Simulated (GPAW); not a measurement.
Records of electronic-structure calculations.

```cif
data_alp
_symmetry_space_group_name_H-M 'F-43m'
_symmetry_Int_Tables_number 216
_cell_length_a 5.4510
_cell_length_b 5.4510
_cell_length_c 5.4510
_cell_angle_alpha 90.000
_cell_angle_beta 90.000
_cell_angle_gamma 90.000
_cell_volume 161.97
loop_
_atom_site_label
_atom_site_type_symbol
_atom_site_symmetry_multiplicity
_atom_site_Wyckoff_symbol
_atom_site_fract_x
_atom_site_fract_y
_atom_site_fract_z
_atom_site_occupancy
P1 P 4 c 0.25000 0.25000 0.25000 1
Al1 Al 4 a 0.00000 0.00000 0.00000 1
_calc_subject 'Energy-loss spectra of AlP at finite momentum'
_calc_method 'DFT, PBE, plane-wave PAW (GPAW data sets), scalar-relativistic, RPA, finite momentum transfer (and 3 further levels or steps)'
_calc_program 'GPAW 26.7.0'
_calc_settings_of_one_run 'response mesh 15×15×15, line width 0.2 eV, local field cutoff 60 eV, cutoff 500 eV, momentum 0.133 Å⁻¹, RPA kernel'
_calc_cost '4 runs, 5.7 min in all on 1 thread of Arm Neoverse V1, shared host (the runs of this entry)'
_calc_notes 'The database entry behind the starting cell differs from later determinations by our own check (0.1 to 0.3 % short, probably kX units). The window ends at 36 eV, and stronger loss can lie above it. Excitons are missing, and the PBE gap shifts the onset of loss.'
_calc_centre_of_weight_of_the_strongest_loss_peak_in_the_window '16.9 eV'
_calc_centre_of_weight_of_the_strongest_loss_peak_in_the_window '17.0 eV'
```

[Machine, clock and banner lines and Python warnings are left out of the logs.]

[Logs are printed without paths, hosts, clocks, repeated set-up lines and the standing remarks that a program may print on its own settings, such as how far it seeks lower states.]

[Hosts, paths, dates, database ids (printed as entryN), source tags and the programs' standing remarks are cut or masked in the printed files.]
